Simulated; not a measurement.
# The vacancy V_F in K2LiAlF6 (Fm-3m) at charge +1, part 2 of 2

Wanted: the geometry of V_F at charge +1 in K2LiAlF6 (Fm-3m), and the states that it brings. We take a cell of 40 host atoms with 1 F taken out.

Plane-wave PAW DFT, PBEsol; relaxation and single points of a defect supercell at fixed charge in a uniform background.

So far: The starting structure; Geometry, PBEsol.

**3. Single point**

Level of this step: plane-wave PAW DFT, PBEsol; single point of a charged defect supercell on the structure relaxed with PBEsol; PAW set soft_1.

This run also reports how far each state near the gap is spread.

The input, qp1.point/input.yaml:

```yaml
crystal:
  checkpoint: "../qp1.relax.run"
  host: checkpoint
total_charge: 1
basis:
  ecutwfc: 420
  xc_grid: 2
hamiltonian:
  xc: pbesol
  pseudopotentials: { kind: paw, paw: { folder: soft_1 }, xc_functional: pbe }
kpoints:
  mp_grid: { grid: [1, 1, 1], shift: [0.25, 0.25, 0.25] }
scf:
  occupations: { method: fixed }
  max_iter: 100
output:
  forces: true
  eigenvalues: true
  charged_corrections:
    epsilon: 2.12
    static_epsilon: 7.86
    defect_position: [0.5, 0.23308, 0.5]
  eigenstates: { localisation: true }
  populations: true
  band_densities: [{ bands: [v1, v1] }, { bands: [c1, c1] }]
  write_density: true
  write_potential: true
  volumetric_format: npy
checkpoint:
  read: "../qp1.relax.run"
  write: "../qp1.point.run"
  compress: false
  write_wavefunctions: false
  write_every: 100000
```

Run with:

```sh
dft run input.yaml --threads 8 --pin off --max-ram 15073MiB --backend cpu --events-out ev --progress --plain --runs-dir out
```

Numbers of over 12 decimals in the logs are rounded to 6 here.

What it wrote:

```text
[...]
crystal.checkpoint: the structure is that of <dir>, a `relax` run, at its step 6: its result, under pbesol at a charge of 1 e; 39 atoms read, 0 with a starting moment; crystal.structure_sha256 for this input is
[...]
Crystal: 39 atoms, lattice volume = 481.037 Å³
Basis set: ecut = 420 eV, 9435 PW (Γ), exchange–correlation on 108×108×108 points (8 copies of the dense FFT grid, shifted against one another)
Bands: 167, of which v1, the nominal top of the filled ones, is band 128 counted from 1 (127 counted from 0)
Symmetry: 1 space group operations
[...]
k-points: 1
[...]
Stability of the state it starts from, as read at its close in the unpolarized treatment: not read negative (Ritz values of 1 − χ₀K, real part plus size of imaginary part, from 0.91 to 1.8, by its mixing steps under no symmetry)
[...]
SCF iter   1: F=—  HF=-33514.754858 eV  |F-HF|=—  |Δ(HF+E_count)|=         —  Δρ=3.39e-6  dr2=2.48e-8  ethr=3.06e-11  ⟨swp⟩=3.0  Hψ=406  notcnv=0
[...]
SCF iter   2: F=-33514.754858 eV  HF=-33514.754858 eV  |F-HF|=5.22e-9  |Δ(HF+E_count)|=   3.11e-9  Δρ=1.26e-6  dr2=3.73e-9  ethr=9.68e-12  ⟨swp⟩=6.0  Hψ=752  notcnv=0
SCF 1 converged in 2 iterations: F = -33514.754858 eV  dr2 = 3.73e-9
[...]
SCF converged after 2 iterations
Free energy (F): -33514.754858 eV
[...]
Internal energy: -33514.754858 eV  (E = F + TS)
E sigma→0 (E₀):  -33514.754858 eV
Fermi energy:    2.096430 eV
[...]
--- Forces (eV/Å), atoms counted from 1 ---
  atom   1  K      0.00180377     0.00042864    -0.00078132
  atom   2  K      0.00259501    -0.00047462    -0.00000862
  atom   3  K      0.00163324    -0.00070433    -0.00064564
  [... 1 atom left out ...]
  atom   5  K     -0.00169989    -0.00092559     0.00033696
  [... 1 atom left out ...]
  atom   7  K     -0.00187704     0.00019273     0.00055975
  [... 4 atoms left out ...]
  atom  12  Li    -0.00007412    -0.00517620     0.00042994
  [... 2 atoms left out ...]
  atom  15  Al     0.00020557    -0.00648633    -0.00011361
  [... 3 atoms left out ...]
  atom  19  F     -0.00070444     0.00051363     0.00043955
  [... 3 atoms left out ...]
  atom  23  F     -0.00003800    -0.00017945     0.00038473
  [... 1 atom left out ...]
  atom  25  F      0.00061734     0.00078558     0.00031015
  [... 12 atoms left out ...]
  atom  38  F      0.00000996    -0.00100031     0.00010301
  [... 1 atom left out ...]
  max |Σ_I F_I| component: 7.55e-5 eV/Å
--- Charged-cell corrections in eV (Makov–Payne, q = +1.000 e, ε = 2.120 of the electrons, 7.860 with the ions) ---
[...]
E_corr1          = +1.229791  (monopole, q²α_M/2εL)
  F Makov-Payne    = n/a  (the rows are of the electrons' constant alone; dft place-levels tells what screens the charge)
[...]
--- Band table (eV) ---
[...]
--- Löwdin populations: 39 sites ---
  site symbol       q [e]
     0      K      8.1133
     1      K      8.1084
     2      K      8.1133
  [... 1 atom left out ...]
     4      K      8.1130
  [... 1 atom left out ...]
     6      K      8.1126
  [... 4 atoms left out ...]
    11     Li      2.1665
  [... 2 atoms left out ...]
    14     Al      1.5825
  [... 3 atoms left out ...]
    18      F      7.5739
  [... 3 atoms left out ...]
    22      F      7.5737
  [... 1 atom left out ...]
    24      F      7.5738
  [... 12 atoms left out ...]
    37      F      7.5737
  [... 1 atom left out ...]
  spilling = 0.004812 (of n_electrons = 256.000000)
--- Band densities, each state counted as filled ---
  window                                       electrons  max residual (eV)  cut levels
  bands: [v1, v1]                               2.000000             2.6e-9           0
  bands: [c1, c1]                               2.000000             1.8e-4           0
```

It took 4.4 s on 8 threads of Arm Neoverse N1, shared host; peak memory 0.74 GiB.

States next to the filling edge at the first k-point, on the run's own zero (eigenstates.tsv). The participation number counts the atoms that a state is spread over, of 39; bands count from 0.

```csv
spin,band,energy (eV),occupation,participation,largest share on,share
both,122,1.899,2.00,8.7,F32,0.15
both,123,1.948,2.00,13.2,F34,0.11
both,124,2.005,2.00,9.0,F17,0.16
both,125,2.066,2.00,13.8,F29,0.11
both,126,2.073,2.00,13.9,F20,0.10
both,127,2.096,2.00,17.1,F26,0.08
both,128,9.111,0.00,11.8,Al15,0.19
both,129,10.815,0.00,34.8,F35,0.05
both,130,11.643,0.00,27.7,F35,0.08
both,131,11.843,0.00,33.1,K6,0.04
both,132,12.230,0.00,35.7,K4,0.04
```

Under PBEsol at one point at (¼, ¼, ¼), the highest filled state is spread over 17 of 39 atoms, and the lowest empty one, 7.01 eV above it, is spread over 12 of 39 atoms.

Löwdin populations of the atoms near the centre, and their excess over far atoms of the same element, which can also hold differences between inequivalent host sites (the log counts sites from 0):

```csv
atom,distance from the centre (Å),electrons,excess
Al15,2.01,1.583,-0.069
Li12,2.26,2.166,-0.013
F38,2.41,7.574,-0.024
F25,2.41,7.574,-0.024
F23,2.43,7.574,-0.024
F19,2.43,7.574,-0.023
K5,2.85,8.113,0.004
K3,2.87,8.113,0.005
```

Smooth density of the highest filled band in the bc plane at fractional x = 0.500, through the centre, with atoms of Li and Al and F within 0.45 Å of it.

Values in units of 1e-2 Å⁻³, 12 rows by 16 columns, each cell a mean:
```
 0.0  0.0  0.0  0.0  0.8  0.0  0.0  0.0  0.0  0.0  0.0  0.7  0.3  0.0  0.0  0.0
 0.0  0.0  0.0  0.0  0.0  0.0  0.0  0.1  0.1  0.0  0.0  0.0  0.0  0.0  0.0  0.0
 0.0  0.0  0.0  0.0  0.0  0.0  0.1  2.2  4.7  0.0  0.0  0.0  0.0  0.0  0.0  0.0
 0.1  0.0  0.0  0.0  0.0  0.0  0.0  0.0  0.0  0.0  0.0  0.0  0.0  0.0  0.0  0.0
 0.0  0.0  0.0  0.0  0.0  0.0  0.0  0.0  0.0  0.0  0.0  0.0  0.0  0.0  0.0  0.0
 0.0  0.0  0.0  0.0  0.0  0.0  0.0  0.0  0.1  0.0  0.0  0.0  0.0  0.0  0.0  0.0
 0.0  0.0  0.0  0.0  0.0  0.0  0.0  0.0  0.0  0.0  0.0  0.0  0.0  0.0  0.0  0.0
 0.0  0.0  0.0  0.0  0.0  0.0  0.0  0.0  0.0  0.0  0.0  0.0  0.0  0.0  0.0  0.0
 0.1  0.0  0.0  0.0  0.0  0.0  0.0  1.2  2.5  0.0  0.0  0.0  0.0  0.0  0.0  0.0
 0.0  0.0  0.0  0.0  0.0  0.0  0.0  1.1  2.2  0.0  0.0  0.0  0.0  0.0  0.0  0.0
 0.0  0.0  0.0  0.0  0.0  0.0  0.0  0.0  0.0  0.0  0.0  0.0  0.0  0.0  0.0  0.0
 0.1  0.0  0.0  0.0  4.4  0.2  0.0  0.0 -0.1  0.0  0.0  3.8  1.9  0.1  0.0  0.0
```
Columns run along b (7.8 Å), rows up along c (7.8 Å). Atoms in or near the plane, at fractional coordinates: Li at (0.01, 0.00), Li at (0.52, 0.50), Al at (0.98, 0.50), Al at (0.50, 0.00), F at (0.02, 0.72), F at (0.49, 0.24), F at (0.73, 0.00), F at (0.26, 0.00), F at (0.76, 0.50), F at (0.02, 0.28), F at (0.49, 0.77).

Smooth density of the lowest empty band in the bc plane at fractional x = 0.500, through the centre, with atoms of Li and Al and F within 0.45 Å of it.

Ten steps, logarithmic in the rise over the least value, from '_' (0.00 Å⁻³) to '@' (0.21 Å⁻³), each cell a mean:
```
..________::::________________----______....
....__________________....____________..::::
::....________________......________..::::--
--............______..--::..______..::::----
++..__..::::::..__--++++--..____....::::--==
##%%==..--====--..--##++..______....::::::==
@@@@==--++++++==--..--::________......::..--
**++==**####****++--..____________........::
--**##%%%%####****++--..______________..::..
++%%@@@@%%%%%%##****==..::______..==....::::
++@@@@@@@@%%%%####**======......--##==..----
++%%@@@@@@%%%%####**==::--..____..++::..----
==##%%%%%%%%####**++==..______________::::::
====++########**++==::______________........
@@%%====******++==::....__________......__--
@@@@++::==++====::::**==________......::::--
**--....::----::__--##==..________....::--++
--..__....::....__..--..::....____....::--==
::::......____________..::....______....::--
::....________________..::..__________....::
....______..::________......____--..______..
::________::--..______________--==::________
```
Columns run along b (7.8 Å), rows up along c (7.8 Å). Atoms in or near the plane, at fractional coordinates: Li at (0.01, 0.00), Li at (0.52, 0.50), Al at (0.98, 0.50), Al at (0.50, 0.00), F at (0.02, 0.72), F at (0.49, 0.24), F at (0.73, 0.00), F at (0.26, 0.00), F at (0.76, 0.50), F at (0.02, 0.28), F at (0.49, 0.77).

Valence density in the bc plane at fractional x = 0.500, through the centre, with atoms of Li and Al and F within 0.45 Å of it. It is the smooth field of the valence electrons, not physical close to the nuclei.

Ten even steps from '0' (0 e/Å³) to '9' (13 e/Å³), each cell a mean:
```
3100155200000014620001
0000011000000001100000
0000000000000000000000
0000000000221000000000
3200000001682000000001
9610000001672000000003
7410000000110000000003
1100000000000000000001
0000000000000000000000
0000000000010001331000
0000000000163002972000
0000000000032001651000
0000000000000000110000
1000000000000000000000
4300000000000000000002
9610000001441000000003
5300000002793000000002
1000000001441000000000
0000000000010000000000
0000000000000000000000
1000033100000002410000
6200288300000016940002
```
Columns run along b (7.8 Å), rows up along c (7.8 Å). Atoms in or near the plane, at fractional coordinates: Li at (0.01, 0.00), Li at (0.52, 0.50), Al at (0.98, 0.50), Al at (0.50, 0.00), F at (0.02, 0.72), F at (0.49, 0.24), F at (0.73, 0.00), F at (0.26, 0.00), F at (0.76, 0.50), F at (0.02, 0.28), F at (0.49, 0.77).

**4. A series in cutoff**

The input, qp1.s0/input.yaml:

```yaml
crystal:
  checkpoint: "../qp1.relax.run"
  host: checkpoint
total_charge: 1
basis:
  ecutwfc: 200
  xc_grid: 2
hamiltonian:
  xc: pbesol
  pseudopotentials: { kind: paw, paw: { folder: soft_1 }, xc_functional: pbe }
kpoints:
  mp_grid: { grid: [1, 1, 1], shift: [0.25, 0.25, 0.25] }
scf:
  occupations: { method: fixed }
  max_iter: 100
output:
  forces: true
  eigenvalues: true
  charged_corrections:
    epsilon: 2.12
    static_epsilon: 7.86
    defect_position: [0.5, 0.23308, 0.5]
checkpoint:
  write: "../qp1.s0.run"
  compress: false
  write_wavefunctions: false
  write_every: 100000
```

Single points on the same structure, on Arm Neoverse N1, shared host:

```csv
setting,threads,energy less the last (eV),largest force (eV/Å),SCF cycles,time,peak memory (GiB)
200,8,193.9980,0.612,12,4.3 s,0.44
300,8,10.2281,0.112,12,6.8 s,0.58
380,8,0.5489,0.014,12,6.1 s,0.69
460,8,0.0386,0.007,12,8.4 s,0.85
520,8,0.0303,0.007,12,10 s,0.94
800,8,0.0000,0.009,11,13 s,1.5
```

From the caveats of place-levels on the PBEsol run of this state at one point at (¼, ¼, ¼), each cut to its opening words:

- charge +1: its alignment with the host at atomic sites is doubtful: the mean over the far sites moves by +0.0632 eV from their farther parts to their nearer, more than [...]

**5. Outcome**

```yaml
charge: +1
total_moment: none, the run has no spin polarisation
energy_gained_in_the_first_finished_relaxation_of_this_state_as_set_up: 2.12 eV, from the randomly displaced start
largest_displacement_from_the_ideal_sites: 0.18 Å
atoms_nearest_to_the_centre: Al 2.01, Li 2.26, F 2.41, F 2.41, F 2.43, F 2.43 Å
correction_by_place_levels_image_charge_and_alignment_pbesol: 0.19 eV
highest_filled_state_at_the_first_k_point: spread over 17 of 39 atoms
lowest_empty_state_at_the_first_k_point: 7.01 eV above it, spread over 12 of 39 atoms
```

In words: At charge +1 the cell relaxes by 2.12 eV from its start (a figure that depends in part on that start) in its first finished relaxation; after the last one (PBEsol) atoms stand up to 0.18 Å from the ideal sites; at the first k-point the highest filled state is spread over 17 of 39 atoms and the lowest empty one lies 7.01 eV above it. place-levels (PBEsol) holds charge +1 at 0 μB, and puts (+1/0) at 5.55 eV above the valence top, with a gap of 7.69 eV. The energy fell by 2.121 eV from the randomly displaced start; against the sites as typed, Al15 ends farthest off, by 0.18 Å, once the mean shift is taken out. Against a neutral run at the same places, place-levels reads the difference in charge as narrow (1.19 Å where it is widest against the cell, wide from 1.36 Å); the carrier so read can be that of either run. What this leaves open: one k-point off the zone centre stands for the whole zone; the images are only 7.8 Å apart; PBEsol makes the gap too small and tends to spread out bound carriers.

[Logs are printed without paths, hosts, clocks, repeated set-up lines and the standing remarks that a program may print on its own settings, such as how far it seeks lower states.]

[Hosts, paths, dates, database ids (printed as entryN), source tags and the programs' standing remarks are cut or masked in the printed files.]

[A defect's name tells the site on which it was built; relaxed atoms can leave that site.]

[For some hosts the program warned that the k-mesh of the response run may be too coarse for force constants and the static dielectric constant; such warnings are not shown here.]
